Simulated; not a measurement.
# Band gap of SrZrO3 (P4mm) from density functionals to GW, part 2 of 2

What gap does each level of theory give for SrZrO3 (P4mm), and in what time?

Density functionals, hybrids and G0W0, plane waves, PAW. Known limits of the many-body steps: finite bands, screening cutoff and k mesh; no spin-orbit coupling in G0W0.

So far. Step 5 (PBE0 on the 4×4×4 mesh): Over mesh and listed points the gap is 5.596 eV, from k = (0.000, 0.500, 0.500) to k = Γ. The least direct gap found is 6.060 eV, at k = Γ. PBE0 against HSE06: 5.596 − 4.837 = +0.759 eV, with the same mesh, files and cutoff, and both edges at the same k points. Step 6 (G0W0@LDA, 4×4×4 mesh, 590 empty bands, screening to 230 …): Over 15 of 18 irreducible mesh points the G0W0 gap is 5.071 eV, from k = (0.000, -0.500, -0.500) to k = Γ.

In doubt: masses and optical values from hybrid runs of this build are listed as unsure (steps 7, 8), which bears on the screening that GW takes from such a start.

### Step 7. G0W0@HSE06, 4×4×4 mesh, 274 empty bands, screening to 138 eV, PAW set soft_1 files

This step: G0W0 on HSE06, plane waves, PAW; PAW set soft_1.

Contents of input.yaml:

```yaml
crystal:
  lattice:
    - [4.176861, 0.0, 0.0]
    - [0.0, 4.176861, 0.0]
    - [0.0, 0.0, 4.274988]
  atoms:
    - { symbol: Sr, position: [0.5, 0.5, 0.558984] }
    - { symbol: Zr, position: [0.0, 0.0, 0.004599] }
    - { symbol: O, position: [0.0, 0.0, 0.479002] }
    - { symbol: O, position: [0.5, 0.0, 0.950708] }
    - { symbol: O, position: [0.0, 0.5, 0.950708] }
kpoints:
  mp_grid: { grid: [4, 4, 4] }
hamiltonian:
  xc: hse06
  pseudopotentials: { kind: paw, paw: { folder: soft_1 } }
scf:
  occupations: { method: fixed }
gw:
  n_empty_bands: 274
  ecut_chi: 138
  qp_bands: [v2, c2]
  qp_kpoints: band_edges
  screening: { model: contour_deformation }
```

Run with:

```sh
$ dft run input.yaml --threads 3 --pin off --max-ram 92160MiB --backend cuda --events-out ev --progress --plain --runs-dir out --devices 1 --max-vram 13GiB
```

Numbers of over 12 decimals in the logs are rounded to 6 here.

Log:

```text
GPUs: using 1 of 1 available (devices: 1).
[...]
GPU FFT provider: cuFFT
GPU libraries: cuBLAS 13.8.2, cuFFT 12.4.0, cuSOLVER 12.3.4
Crystal: 5 atoms, lattice volume = 74.582 Å³
Basis set: ecut = 420 eV, 1407 PW (Γ)
Bands: 25, of which v1, the nominal top of the filled ones, is band 20 counted from 1 (19 counted from 0)
Symmetry: 8 space group operations
[...]
k-points: 18 of 64 (time reversal used)
[...]
1    21     12.3472    -9.4226    -4.6011   -14.6705  0.8361    12.9972    12.9941  root
     1    22     13.7124   -10.7509    -4.5563   -16.0535  0.8227    14.4634    14.4588  root
[...]
17    19      7.3398   -25.4719     3.9816   -21.4599  0.7800     7.3094     7.3094  root
    17    20      7.3398   -25.4719     3.9816   -21.4599  0.7800     7.3094     7.3094  root
    17    21     15.1829    -7.6189    -4.1542   -12.4567  0.8445    15.8700    15.8664  root
    17    22     15.1829    -7.6189    -4.1542   -12.4567  0.8445    15.8700    15.8664  root
[key lines of the parts left out:]
Free energy (F): -9443.683417 eV
Fermi energy:    7.352978 eV
```

Run time: 58 s. Hardware: 1 × NVIDIA H100 80GB HBM3 (shared by 6 runs) with 3 threads of AMD EPYC 7R13 (Zen 3), shared host; peak memory 1.7 GiB; 61 s of CPU time.

Numbers from this step:

| Property | Result |
| --- | --- |
| bands summed | 294 |
| RPA ε∞ on this mesh (eigenvalues) | 3.439, 3.442, 3.442 |
| plane waves in the screening matrix | 257 |
| G0W0 gap over the corrected points | 5.505 eV |
| k of the valence top | 0, -0.5, -0.5 |
| k of the conduction bottom | 0, 0, 0 |
| starting gap on the mesh | 4.837 eV |
| Z at the valence top | 0.7802 |
| Z at the conduction bottom | 0.8382 |
| least direct G0W0 gap over the corrected points | 5.960 eV |

Over 12 of 18 irreducible mesh points the G0W0 gap is 5.505 eV, from k = (0.000, -0.500, -0.500) to k = Γ. The HSE06 gap of this run on the mesh is 4.837 eV. The two states that bound the G0W0 gap lie that far apart at the start, so the correction of the gap is 5.505 − 4.837 = +0.668 eV. G0W0@HSE06 against G0W0@LDA with 294 bands (a further run, in the table below): 5.505 − 4.984 = +0.521 eV, with the same mesh, files and cutoffs, and both edges at the same k points.

### Step 8. G0W0@PBE0, 4×4×4 mesh, 274 empty bands, screening to 138 eV, PAW set soft_1 files

This step: G0W0 on PBE0, plane waves, PAW; PAW set soft_1.

input.yaml: that of step 7 with these lines changed.

```diff
@@ -14,3 +14,3 @@
 hamiltonian:
-  xc: hse06
+  xc: pbe0
   pseudopotentials: { kind: paw, paw: { folder: soft_1 } }
```

Log:

```text
GPUs: using 1 of 1 available (devices: 1).
[...]
GPU FFT provider: cuFFT
GPU libraries: cuBLAS 13.8.2, cuFFT 12.4.0, cuSOLVER 12.3.4
Crystal: 5 atoms, lattice volume = 74.582 Å³
Basis set: ecut = 420 eV, 1407 PW (Γ)
Bands: 25, of which v1, the nominal top of the filled ones, is band 20 counted from 1 (19 counted from 0)
Symmetry: 8 space group operations
[...]
k-points: 18 of 64 (time reversal used)
[...]
1    21     12.7114    -9.4038    -4.4817   -14.2733  0.8452    13.1001    13.0992  root
     1    22     14.0894   -10.7217    -4.4312   -15.6368  0.8328    14.5749    14.5732  root
[...]
17    19      6.9449   -25.4749     3.8430   -21.8642  0.7916     7.1767     7.1772  root
    17    20      6.9449   -25.4749     3.8430   -21.8642  0.7916     7.1767     7.1772  root
    17    21     15.5531    -7.5710    -4.0320   -12.0283  0.8537    15.9796    15.9785  root
    17    22     15.5531    -7.5710    -4.0320   -12.0283  0.8537    15.9796    15.9785  root
[key lines of the parts left out:]
Free energy (F): -9443.494181 eV
Fermi energy:    6.956323 eV
```

Wall time 70 s (1 × NVIDIA H100 80GB HBM3 (shared by 6 runs) with 3 threads); peak memory 1.7 GiB.

Numbers from this step:

| Quantity | Value |
| --- | --- |
| bands summed | 294 |
| RPA ε∞ on this mesh (eigenvalues) | 3.266, 3.269, 3.269 |
| plane waves in the screening matrix | 257 |
| G0W0 gap over the corrected points | 5.740 eV |
| k of the valence top | 0, -0.5, -0.5 |
| k of the conduction bottom | 0, 0, 0 |
| starting gap on the mesh | 5.596 eV |
| Z at the valence top | 0.7917 |
| Z at the conduction bottom | 0.8471 |
| least direct G0W0 gap over the corrected points | 6.199 eV |

Over 12 of 18 irreducible mesh points the G0W0 gap is 5.740 eV, from k = (0.000, -0.500, -0.500) to k = Γ. The PBE0 gap of this run on the mesh is 5.596 eV. The two states that bound the G0W0 gap lie that far apart at the start, so the correction of the gap is 5.740 − 5.596 = +0.144 eV. G0W0@PBE0 against G0W0@HSE06 with 294 bands: 5.740 − 5.505 = +0.235 eV, with the same mesh, files and cutoffs, and both edges at the same k points.

### Step 9. Gap and time by level

Each gap is the least one over the points named; times are wall times on shared hosts, not benchmarks. A G0W0 time includes the run's own self-consistent start. Runs with listed points see these and the mesh alone, so an edge that moves elsewhere is missed. Rows marked * are further runs, not shown as steps, whose inputs differ from the G0W0 step on the same start in the columns given; solver thresholds can differ too. Symmetry makes (0.000, 0.500, 0.500) and (0.000, -0.500, -0.500) one point.

```tsv
level	mesh	files, cutoff	bands summed, screening	points	gap (eV)	valence top	conduction bottom	least direct gap (eV)	time
LDA	6×6×6	soft_1 PAW, 420 eV	-	mesh and path	3.223	(0.000, 0.500, 0.500)	Γ	3.591	9.6 s
LDA+SOC	6×6×6	soft_1 PAW, 420 eV	-	mesh and listed points	3.222	(0.000, 0.500, 0.500)	Γ	3.581	15 s
HSE06	4×4×4	soft_1 PAW, 420 eV	-	mesh and listed points	4.837	(0.000, 0.500, 0.500)	Γ	5.308	22 s
PBE0	4×4×4	soft_1 PAW, 420 eV	-	mesh and listed points	5.596	(0.000, 0.500, 0.500)	Γ	6.060	27 s
G0W0@LDA*	4×4×4	soft_1 PAW, 420 eV	117, 69 eV	15 of 18 irreducible mesh points	4.958	(0.000, -0.500, -0.500)	Γ	5.311	18 s
G0W0@LDA*	4×4×4	soft_1 PAW, 420 eV	294, 138 eV	15 of 18 irreducible mesh points	4.984	(0.000, -0.500, -0.500)	Γ	5.382	29 s
G0W0@LDA	4×4×4	soft_1 PAW, 420 eV	610, 230 eV	15 of 18 irreducible mesh points	5.071	(0.000, -0.500, -0.500)	Γ	5.494	57 s
G0W0@HSE06	4×4×4	soft_1 PAW, 420 eV	294, 138 eV	12 of 18 irreducible mesh points	5.505	(0.000, -0.500, -0.500)	Γ	5.960	58 s
G0W0@PBE0	4×4×4	soft_1 PAW, 420 eV	294, 138 eV	12 of 18 irreducible mesh points	5.740	(0.000, -0.500, -0.500)	Γ	6.199	70 s
```

### Step 10. Results

```json
{
  "LDA, over mesh and path": "3.223 eV",
  "LDA+SOC, over mesh and listed points": "3.222 eV",
  "HSE06, over mesh and listed points": "4.837 eV",
  "PBE0, over mesh and listed points": "5.596 eV",
  "G0W0@LDA (610 bands, 4×4×4), over 15 of 18 irreducible mesh points": "5.071 eV",
  "G0W0@HSE06, over 12 of 18 irreducible mesh points": "5.505 eV",
  "G0W0@PBE0, over 12 of 18 irreducible mesh points": "5.740 eV",
  "known limits": "finite bands, screening cutoff and k mesh; no spin-orbit coupling in G0W0"
}
```

The rows run from 3.222 eV (LDA+SOC) to 5.740 eV (G0W0@PBE0). They differ in mesh, bands and screening cutoff of G0W0 and the points over which the gap was sought as well as in level, so only pairs that share these are like for like. LDA+SOC against LDA: 3.222 − 3.223 = −0.001 eV, with the same mesh, set of files (read in its fully relativistic form for the spin-orbit run) and cutoff, and both edges at the same k points. The spin-orbit run sees mesh and listed points alone, so its gap is an upper bound: the coupling can move an edge off these points, the more so as this crystal has no centre of inversion, and the change over the zone, its sign included where it is small, is not known. PBE0 against HSE06: 5.596 − 4.837 = +0.759 eV, with the same mesh, files and cutoff, and both edges at the same k points. G0W0@HSE06 against G0W0@LDA with 294 bands: 5.505 − 4.984 = +0.521 eV, with the same mesh, files and cutoffs, and both edges at the same k points. G0W0@PBE0 against G0W0@HSE06 with 294 bands: 5.740 − 5.505 = +0.235 eV, with the same mesh, files and cutoffs, and both edges at the same k points. G0W0@LDA (610 bands, 4×4×4) moves the gap of its own start on the mesh by 5.071 − 3.220 = +1.851 eV, between the same two levels. Both edges that LDA shows over mesh and path lie at k points where levels were corrected. Levels at other points were not corrected, so a lower G0W0 gap elsewhere in the zone is not ruled out. G0W0@HSE06 moves the gap of its own start on the mesh by 5.505 − 4.837 = +0.668 eV, between the same two levels. Both edges that HSE06 shows over mesh and listed points lie at k points where levels were corrected. Levels at other points were not corrected, so a lower G0W0 gap elsewhere in the zone is not ruled out. G0W0@PBE0 moves the gap of its own start on the mesh by 5.740 − 5.596 = +0.144 eV, between the same two levels. Both edges that PBE0 shows over mesh and listed points lie at k points where levels were corrected. Levels at other points were not corrected, so a lower G0W0 gap elsewhere in the zone is not ruled out. What spin-orbit coupling does to the G0W0 levels was not computed, so no sum with the G0W0 gap is formed. For G0W0@LDA: from 117 bands and 69 eV to 610 bands and 230 eV the gap moves by 5.071 − 4.958 = +0.113 eV (rung by rung 4.958, 4.984, 5.071 eV); bands and screening cutoff rise together, so their parts are not told apart. A line in one over the bands through the two highest rungs gives 5.071 + (5.071 − 4.984) × 294 / (610 − 294) = 5.152 eV, and through the pair below 4.984 + (4.984 − 4.958) × 117 / (294 − 117) = 5.001 eV. The two differ by 0.151 eV, not under the 0.030 eV asked, so the law does not hold well over these rungs and the limit is not known. The other G0W0 rows are shown at one basis each (294 bands), so their distance from the limit is not known here. The G0W0 runs are scalar-relativistic. No pair of G0W0 runs that differ in the mesh alone is shown (4×4×4 is a supercell whose nearest images lie 17 Å apart), so the error from the mesh is not known here. G0W0@LDA runs of this series with other atomic data on the same mesh, not shown as steps, give 4.995 eV (hard PAW, 930 eV, 294 bands, screening to 138 eV; the table's row with the same empty bands and screening cutoff has 4.984 eV); where bands and cutoffs differ too, the part of the files is not isolated.

[Paths, hosts, dates, memory and timing lines, banners, echoed tables and standing remarks are left out of the program output.]

[Logs are printed without paths, hosts, clocks, repeated set-up lines and the standing remarks that a program may print on its own settings, such as how far it seeks lower states.]

[Runs of the session that timed out or met a known fault of the program may be left out.]

[Cells called generated may have been cut or substituted from an entry of the Crystallography Open Database or the Materials Project.]

[Hosts, paths, dates, database ids (printed as entryN), source tags and the programs' standing remarks are cut or masked in the printed files.]

[Where an RPA ε∞ is given, it is that of the G0W0 mesh and is not shown converged in it. Names of k-points follow the symmetry that the program found, which can be lower than the space group named. Band edges on a path are those of the sampled points; other points can move an edge, and change direct to indirect where valleys lie close.]

[Hybrid gaps are those of their k-mesh and are not shown converged in it.]
